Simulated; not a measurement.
# Formation energy and levels of the hydrogen on a lattice site H_O in Li2O (Fm-3m), part 2 of 2

Charge states of H_O in Li2O (Fm-3m), set against the band edges. Model: a cell of 81 host atoms with 1 O taken out and 1 H put in.

Place-levels on PBEsol runs: charge-transition levels and formation energies with image-charge correction and potential alignment at the atomic sites; PAW set soft_1.

So far. Step 3 (place-levels, PBEsol): Under PBEsol the gap is 4.88 eV, (+2/+1) 0.00 (with band filling), (+1/0) 4.68, (0/−1) 3.64 eV; the steps are inverted, so the lowest state changes at (+1/−1) 4.16 eV.

### 4. The same at the relaxations' own k-points

The relaxations' own energies give the levels at their sampling, for comparison.

The input, levels.relax_mesh.yaml:

```yaml
host:
  run: host.relax.run
states: [qm1.relax.run, q0_M1.relax.run, qp1.relax.run, qp2_M1.relax.run]
chemical_potentials:
  O:
    energy: -558.291301
    dataset: <sha256 of the dataset>
  H:
    energy: -15.609228
    dataset: "<sha256 of the dataset>"
```

On the command line:

```
dft place-levels levels.relax_mesh.yaml -- --threads 4 --pin off --max-ram 7536MiB
```

Numbers of over 12 decimals in the logs are rounded to 6 here.

Output:

```text
[...]
formation energy of charge +2: +2.447 eV with the Fermi level at the valence edge
formation energy of charge +1: +2.447 eV with the Fermi level at the valence edge
formation energy of charge 0: +7.063 eV with the Fermi level at the valence edge
formation energy of charge -1: +10.705 eV with the Fermi level at the valence edge
  edges by pbesol, gap 4.869 eV; the host is sampled to repeats of 9.71 Å
[... the lines on each state left out ...]
```

Wall time 0.16 s (4 threads of Arm Neoverse V1, shared host).

Levels between neighbouring charges, in eV above the valence top:

```
                        gap (eV)  (+2/+1)  (+1/0)  (0/−1)
one point at (¼, ¼, ¼)      4.87     0.00    4.62    3.64
  a 2×2×2 shifted mesh      4.88     0.00    4.68    3.64
```

Going from one point at (¼, ¼, ¼) to a 2×2×2 shifted mesh moves the levels that carry no band-filling term by up to 0.06 eV and formation energies against the elements by up to 0.14 eV; band-filling terms, which differ between samplings, are in these energies.

### 5. Placing the levels, r2SCAN

r2SCAN on the same structure is run to see how far the result rests on the functional, though not on the errors that semilocal functionals share; the sampling changes too, to one point at (¼, ¼, ¼), so differences hold both changes.

The input, qm1.r2scan/input.yaml:

```yaml
crystal:
  checkpoint: "../qm1.relax.run"
  host: checkpoint
total_charge: -1
basis:
  ecutwfc: 500
  xc_grid: 2
hamiltonian:
  xc: r2scan
  pseudopotentials: { kind: paw, paw: { folder: soft_1 } }
kpoints:
  mp_grid: { grid: [1, 1, 1], shift: [0.25, 0.25, 0.25] }
scf:
  occupations: { method: fermi_dirac, width: 0.01 }
  max_iter: 80
output:
  forces: true
  eigenvalues: true
  charged_corrections:
    epsilon: 2.94
    static_epsilon: 7.44
    defect_position: [0.666667, 0.333333, 0.666667]
  eigenstates: { localisation: true }
  populations: true
  band_densities: [{ bands: [v1, v1] }, { bands: [c1, c1] }]
  write_density: true
  write_potential: true
  volumetric_format: npy
checkpoint:
  write: "../qm1.r2scan.run"
  compress: false
  write_wavefunctions: false
  write_every: 100000
```

It took 27 s on 4 threads; peak memory 1.5 GiB.

The input, levels.r2scan.yaml:

```yaml
host:
  run: host.r2scan.run
states: [qm1.r2scan.run, q0_M1.r2scan.run, qp1.r2scan.run, qp2_M1.r2scan.run]
geometry_from:
  qm1.r2scan.run: qm1.relax.run
  q0_M1.r2scan.run: q0_M1.relax.run
  qp1.r2scan.run: qp1.relax.run
  qp2_M1.r2scan.run: qp2_M1.relax.run
  host.r2scan.run: host.relax.run
chemical_potentials:
  O:
    energy: -565.989614
    dataset: <sha256 of the dataset>
  H:
    energy: -15.945394
    dataset: "<sha256 of the dataset>"
```

On the command line:

```
dft place-levels levels.r2scan.yaml -- --threads 4 --pin off --max-ram 7536MiB
```

Output:

```text
(+2/+1) 0.007 eV beneath the valence edge (-0.720 eV without the band-filling correction), in the valence band
[...]
formation energy of charge +2: +2.493 eV with the Fermi level at the valence edge
formation energy of charge +1: +2.486 eV with the Fermi level at the valence edge
formation energy of charge 0: +7.594 eV with the Fermi level at the valence edge
formation energy of charge -1: +11.718 eV with the Fermi level at the valence edge
  edges by r2scan, gap 5.752 eV; the host is sampled to repeats of 9.71 Å
[... the lines on each state left out ...]
```

Run time: 0.3 s. Hardware: 4 threads.

Under r2SCAN the gap is 5.75 eV, (+2/+1) -0.01 (outside the gap) (with band filling), (+1/0) 5.11, (0/−1) 4.12 eV; the steps are inverted, so the lowest state changes at (+1/−1) 4.62 eV.

### 6. The ladder

Levels between neighbouring charges, in eV above each run's own valence top:

```
                                        gap (eV)  (+2/+1)  (+1/0)  (0/−1)  CPU time a state at this stage (restarts are quicker than cold starts)
            PBEsol, 2×2×2 shifted mesh      4.88     0.00    4.68    3.64                                                                 7.1 min
r2SCAN on PBEsol structures, (¼, ¼, ¼)      5.75    -0.01    5.11    4.12                                                                 3.7 min
```

### 7. Results

| Property | Result |
| --- | --- |
| gap of the host | 4.88 eV (PBEsol) |
| level (plus 2/plus 1) | 0.00 eV above the valence top (-0.78 eV above the valence top without the band-filling term) |
| level (plus 1/0) | 4.68 eV above the valence top, not a change between lowest states |
| level (0/minus 1) | 3.64 eV above the valence top, not a change between lowest states |
| level (plus 1/minus 1) | 4.16 eV above the valence top |
| lowest of the charges placed, just above the valence top (0.02 eV) | +1 |
| lowest of the charges placed, just below the conduction bottom (0.02 eV) | −1 |
| lowest formation energy at mid-gap of the charges run, elemental references | 4.97 eV |

In words: Of the charges placed (−1, 0, +1 and +2), the lowest changes at 4.16 eV (+1/−1) above the valence top, in a gap of 4.88 eV. (+1/−1) passes over charge 0, which lies 0.52 eV above the two there; a lower structure or spin state of it, if missed, would change that. Charges below −1 were not placed, so these runs say nothing of levels that involve them. States placed: +2 at 1 μB; +1 at 0 μB; 0 at 1 μB; −1 at 0 μB. Other spin states or structures, where not listed, weren't placed. The program finds carriers beyond a band edge of the host and adds a band-filling term at charge +2 (-0.78 eV); steps to such a charge show no bound level, and a defect level inside a band would be read the same way. At charge −1 the atom put in ends up to 2.1 Å from its starting place, so the name tells the start alone and the levels can join different sites. H is taken at its element; compounds, which aren't counted here, bound the chemical potentials and would shift these formation energies. Going from one point at (¼, ¼, ¼) to a 2×2×2 shifted mesh moves the levels that carry no band-filling term by up to 0.06 eV and formation energies against the elements by up to 0.14 eV; band-filling terms, which differ between samplings, are in these energies. The program doubts the alignment of potentials for at least one state, a sign that the cell is small. What this leaves open: PBEsol makes the gap too small and tends to spread out bound carriers; where a gas molecule sets a chemical potential or the host's formation energy, its binding is uncorrected.

[Logs are printed without paths, hosts, clocks, repeated set-up lines and the standing remarks that a program may print on its own settings, such as how far it seeks lower states.]

[Hosts, paths, dates, database ids (printed as entryN), source tags and the programs' standing remarks are cut or masked in the printed files.]

[Where a table of states has a column of steps, it counts the stored structures, which are thinned; the runs took as many ionic steps or more.]

[A defect's name tells the site on which it was built; relaxed atoms can leave that site.]

[For some hosts the program warned that the k-mesh of the response run may be too coarse for force constants and the static dielectric constant; such warnings are not shown here.]
